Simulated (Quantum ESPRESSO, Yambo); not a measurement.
# SnS2 (P-3m1): G0W0 with Yambo, start to end, part 3 of 3

Wanted: ground state, empty states, screening and self-energy for SnS2 (P-3m1).

Quantum ESPRESSO 7.5 and Yambo 5.3.0; PBE and many-body steps on it, plane waves. Known limits of the many-body steps: not at the basis limit; no spin-orbit coupling; coarse k mesh.

So far. Step 3 (Bands along the symmetry lines): The gap is 1.368 eV, −0.076 eV from the run before at this level. Step 4 (Empty states on the mesh, 3×3×2 mesh, 117 bands): On this mesh the gap is 1.870 eV. The earlier step found 1.444 eV, so this mesh misses an edge.

### 6. Screening and self-energy, 3×3×2 mesh, 117 bands, screening to 129.3 eV

G0W0 replaces the xc potential by the self-energy, built once from these orbitals. Only a window of levels is corrected, while the sums run over the empty bands that the input names.

This step: G0W0 on PBE, plane waves, norm-conserving pseudopotentials.

File gw1.in:

```
HF_and_locXC
gw0
dyson
ppa
em1d
rim_cut
RandQpts= 1000000
RandGvec= 1 RL
EXXRLvcs= 84 Ry
VXCRLvcs= 336 Ry
Chimod= "HARTREE"
% BndsRnXp
 1 | 117 |
%
NGsBlkXp= 9.5 Ry
% LongDrXp
 1 | 1 | 1 |
%
% GbndRnge
 1 | 117 |
%
DysSolver= "n"
ExtendOut
PPAPntXp= 27.21138 eV
% QPkrange
 1 | 1 | 16 | 19 |
 4 | 4 | 16 | 19 |
%
```

Run with:

```bash
> OMP_NUM_THREADS=1 mpirun -n 8 yambo -F gw1.in -J gw1 -C gw1 > gw1.log
```

The log of the run:

```text
 Yambo, version 5.3.0

 [02] CORE Variables Setup
 =========================

  [... cell, symmetries and grids as in the set-up ...]

  [02.05] Energies & Occupations
  ==============================

  [X] === General ===
  [X] Electronic Temperature                        :  0.000000  0.000000 [eV K]
  [X] Bosonic    Temperature                        :  0.000000  0.000000 [eV K]
  [X] Finite Temperature mode                       : no
  [X] El. density                                   :  0.50124E+24 [cm-3]
  [X] Fermi Level                                   :  7.443394 [eV]

  [X] === Gaps and Widths ===
  [X] Conduction Band Min                           :  1.870315 [eV]
  [X] Valence Band Max                              :  0.000000 [eV]
  [X] Filled Bands                                  :  17
  [X] Empty Bands                                   :   18  117
  [X] Direct Gap                                    :  1.920360 [eV]
  [X] Direct Gap localized at k                     :  1
  [X] Indirect Gap                                  :  1.870315 [eV]
  [X] Indirect Gap between kpts                     :   1   4
  [X] Last valence band width                       :  1.427713 [eV]
  [X] 1st conduction band width                     :  1.258404 [eV]

 [03] Transferred momenta grid and indexing
 ==========================================

 IBZ Q-points                                      :   6
 BZ  Q-points                                      :  18

 K/Q-points units:
 rlu = crystal or reduced units; cc = cartesian coordinates; iku = interal k-units

 Q [1]          [rlu]:  0.000000  0.000000  0.000000
 Q [2]          [rlu]:  0.000000  0.000000 -0.500000
 Q [3]          [rlu]:  0.71465E-16  0.33333       0.0000
 Q [4]          [rlu]:  0.71465E-16  0.33333     -0.50000
 Q [5]          [rlu]:  0.333333  0.333333  0.000000
 Q [6]          [rlu]:  0.333333  0.333333 -0.500000

 [04] Coloumb potential Random Integration (RIM)
 ===============================================

  [04.01] RIM initialization
  ==========================

  * Diagonal components only detected *

  8 x (sBL volume)        :  0.240839 [a.u.]
  sBZ random points       :  1000000
  Points outside the sBZ  :   7994252
  RL volume               :  0.541887 [a.u.]
  Integrated volume       :  0.542276 [a.u.]

  [04.02] RIM integrals
  =====================

  Gamma point sphere radius             :  0.112856 [a.u.]
  Points outside the sphere             :   799564
  [Int_sBZ(q=0) 1/q^2]*(Vol_sBZ)^(-1/3) =:  7.694904
                                 should be <:  7.795600

  Summary of Coulomb integrals for non-metallic bands |Q|[au] RIM/Bare

  Q [1] 0.100000E-4 0.987083 * Q [2] 0.282088 0.996025
  Q [3] 0.351043 1.084584 * Q [4] 0.450339 1.046747
  Q [5] 0.608024 1.029769 * Q [6] 0.670274 1.022835

 [05] Dipoles
 ============

  [05.01] Setup: observables and procedures
  =========================================

  [WARNING] [x,Vnl] slows the Dipoles computation. To neglect it rename the ns.kb_pp file

 [06] Dynamic Dielectric Matrix (PPA)
 ====================================

 [SLK-Inversion]  Pools        :  2
 [SLK-Inversion]  BLACS grid   :  2  2

 [WR./gw1//ndb.pp]---------------------------------------------------------------
  Brillouin Zone Q/K grids (IBZ/BZ)                :   6  18   6  18
  RL vectors                                       :   7307 [WF]
  Coulomb cutoff potential                         : none
  Electronic Temperature                           :  0.000000 [K]
  Bosonic    Temperature                           :  0.000000 [K]
  PPA    diel. fun.  energies                      : Perdew, Burke & Ernzerhof(X)+Perdew, Burke & Ernzerhof(C)
  wavefunctions                                    : Perdew, Burke & Ernzerhof(X)+Perdew, Burke & Ernzerhof(C)
  Global Gauge                                     : length
  X matrix size                                    :  263
  X band range                                     :    1  117
  X e/h energy range                               : -1.000000 -1.000000 [eV]
  X Time ordering                                  : R
  X Hxc Kernel                                     : HARTREE
  X Drude frequency                                :  0.000000  0.000000
  X poles                                          :  100.0000 [o/o]
  RL vectors in the sum                            :   7307
  [r,Vnl] included                                 : yes
  Field direction                                  :  0.577350E-5  0.577350E-5  0.577350E-5
  BZ energy Double Grid                            : no
  BZ energy DbGd points                            : 0
  BZ Q point size factor                           : -1.000000
  X Optical Averaged directions                    : none

 [07] Local Exchange-Correlation + Non-Local Fock
 ================================================

 [VXC] Plane waves :   47651
 [EXS] Plane waves :   5943

 QP @ state[ 1 ] K range:  1  1
 QP @ state[ 1 ] b range:  16  19
 QP @ state[ 2 ] K range:   4   4
 QP @ state[ 2 ] b range:  16  19

 [xc] Functional : Perdew, Burke & Ernzerhof(X)+Perdew, Burke & Ernzerhof(C)
 [xc] LIBXC used to calculate xc functional
  PP Number of Atomic Species                      :  2
  NLCC RL compoments                               :   47651
  PP Number of Atomic Species                      :  2
  NLCC RL compoments                               :   47651

 [xc] E_xc :  -22.39137 [Ha]
      E_xc :  -44.78273 [Ry]

  Local XC kind (lXC) : Perdew, Burke & Ernzerhof(X)+Perdew, Burke & Ernzerhof(C)
  Non-Local XC kind (nlXC) : Hartree-Fock

  Corrections @ K [1] :  [eV]
 <16|nlXC|16> = -16.27635 -0.11498E-16 <16|lXC|16> = -13.63383  0.000000
 <17|nlXC|17> = -16.06832 -0.25700E-17 <17|lXC|17> = -13.50089 -0.47204E-16
 <18|nlXC|18> = -8.948305 -0.34444E-18 <18|lXC|18> = -13.07485  0.56645E-15
 <19|nlXC|19> = -6.255523  0.38540E-18 <19|lXC|19> = -10.90199  0.94408E-16

  Corrections @ K [4] :  [eV]
 <16|nlXC|16> = -15.59530 -0.78406E-17 <16|lXC|16> = -12.71528  0.70806E-16
 <17|nlXC|17> = -16.03539 -0.58425E-19 <17|lXC|17> = -13.33430 -0.28323E-15
 <18|nlXC|18> = -9.059582  0.69165E-18 <18|lXC|18> = -12.87059  0.70806E-16
 <19|nlXC|19> = -6.332874 -0.35315E-17 <19|lXC|19> = -11.00941  0.000000

 [08] Dyson equation: Newton solver
 ==================================

  [08.01] G0W0 (W PPA)
  ====================

  [  GW  ] Bands range     :    1  117
  [GW/PPA] G damping       :  0.100000 [eV]

  QP @ state[ 1 ] K range:  1  1
  QP @ state[ 1 ] b range:  16  19
  QP @ state[ 2 ] K range:   4   4
  QP @ state[ 2 ] b range:  16  19

   Sc/G bands                                       :    1  117
   Sc/G damping                                     :  0.100000 ev
   Sc bands terminator                              : no
   Sx RL components                                 :   5943

   QP @ state[ 1 ] K range                          :  1  1
   QP @ state[ 1 ] b range                          :  16  19
   QP @ state[ 2 ] K range                          :   4   4
   QP @ state[ 2 ] b range                          :  16  19
   GF energies kind                                 : Perdew, Burke & Ernzerhof(X)+Perdew, Burke & Ernzerhof(C)
   GF WF`s kind                                     : Perdew, Burke & Ernzerhof(X)+Perdew, Burke & Ernzerhof(C)
   Xs energies kind                                 : Perdew, Burke & Ernzerhof(X)+Perdew, Burke & Ernzerhof(C)
   Xs WF`s kind                                     : Perdew, Burke & Ernzerhof(X)+Perdew, Burke & Ernzerhof(C)

 [11] Game Over & Game summary
```

This step gave:

```yaml
g0w0_gap_on_the_points_computed: 2.761 eV
starting_gap_on_the_mesh: 1.870 eV
k_of_the_valence_top: 0, 0, 0
k_of_the_conduction_bottom: 0, 0.3333, -0.5
least_direct_g0w0_gap_on_the_computed_points: 2.831 eV
z_at_the_valence_top: 0.7727
z_at_the_conduction_bottom: 0.7953
```

The gap on the mesh goes from 1.87 eV to 2.76 eV, a correction of +0.89 eV. The start differs from the 1.44 eV found before because the two sample other k points.

Limits: finite bands, cutoff and mesh; no spin-orbit coupling; coarse k mesh. v1 is the top filled band, c1 the lowest empty one. The levels before and after the correction (eV, zero at the valence-band top of each column):

```csv
,conduction bottom,valence top
Kohn-Sham,1.87,0.00
G0W0,2.76,0.00
```

```csv
,level,energy (eV)
Kohn-Sham,Γ v2,-0.317
Kohn-Sham,Γ v1,0.000
Kohn-Sham,Γ c1,1.920
Kohn-Sham,Γ c2,3.729
Kohn-Sham,(0 0.333 -0.5) v2,-1.051
Kohn-Sham,(0 0.333 -0.5) v1,-0.501
Kohn-Sham,(0 0.333 -0.5) c1,1.870
Kohn-Sham,(0 0.333 -0.5) c2,4.985
G0W0,Γ v2,-0.298
G0W0,Γ v1,0.000
G0W0,Γ c1,2.831
G0W0,Γ c2,4.532
G0W0,(0 0.333 -0.5) v2,-1.129
G0W0,(0 0.333 -0.5) v1,-0.515
G0W0,(0 0.333 -0.5) c1,2.761
G0W0,(0 0.333 -0.5) c2,5.782
```

### 7. Where the time went

Times are wall times on the hardware named with each run, good to a factor of about two.

```csv
step,time,memory (GiB)
ground state,8.9 s,0.66
bands along the symmetry lines,7.4 s,0.56
empty states on the mesh,7.6 s,0.63
```

### 8. Summary of results

| Property | Result |
| --- | --- |
| PBE gap | 1.37 eV, indirect |
| G0W0 gap on the mesh | 2.76 eV |
| G0W0 gap over the zone (rigid shift) | 2.26 eV |
| GW settings | 3×3×2 mesh, 117 bands, screening to 129.3 eV, Godby-Needs plasmon pole |
| known limits | not at the basis limit; no spin-orbit coupling; coarse k mesh |

**Reading.** G0W0 moves the gap on the mesh from 1.87 eV to 2.76 eV (+0.89 eV), with Z of 0.77 and 0.80 at the edges. The mesh misses the band edges by 0.50 eV in all; a rigid shift gives 2.26 eV for the zone. Only 2 of the mesh's irreducible points were corrected, so a valley elsewhere could overtake. The dearest step here is «screening and self-energy». Bands and cutoff are finite, so the gap is not at the basis limit. The miss can reach some tenths of an eV and take either sign; the mesh is an error of its own. In the G0W0 run levels were corrected at 2 k points alone, so a gap called «on the mesh» is the least over those, and an edge elsewhere would be missed. A denser mesh or path gives a starting gap of 1.37 eV: the GW mesh misses a band edge, so its gaps are not the fundamental one. The 3×3×2 mesh is coarse for this cell, which bears on the long-range parts of exchange and screening. The many-body steps are scalar-relativistic: spin-orbit coupling is not in them.

[Paths, hosts, dates, memory and timing lines, banners, echoed tables and standing remarks are left out of the program output.]

[Logs are printed without paths, hosts, clocks, repeated set-up lines and the standing remarks that a program may print on its own settings, such as how far it seeks lower states.]

[Runs of the session that timed out or met a known fault of the program may be left out.]

[Hosts, paths, dates, database ids (printed as entryN), source tags and the programs' standing remarks are cut or masked in the printed files.]
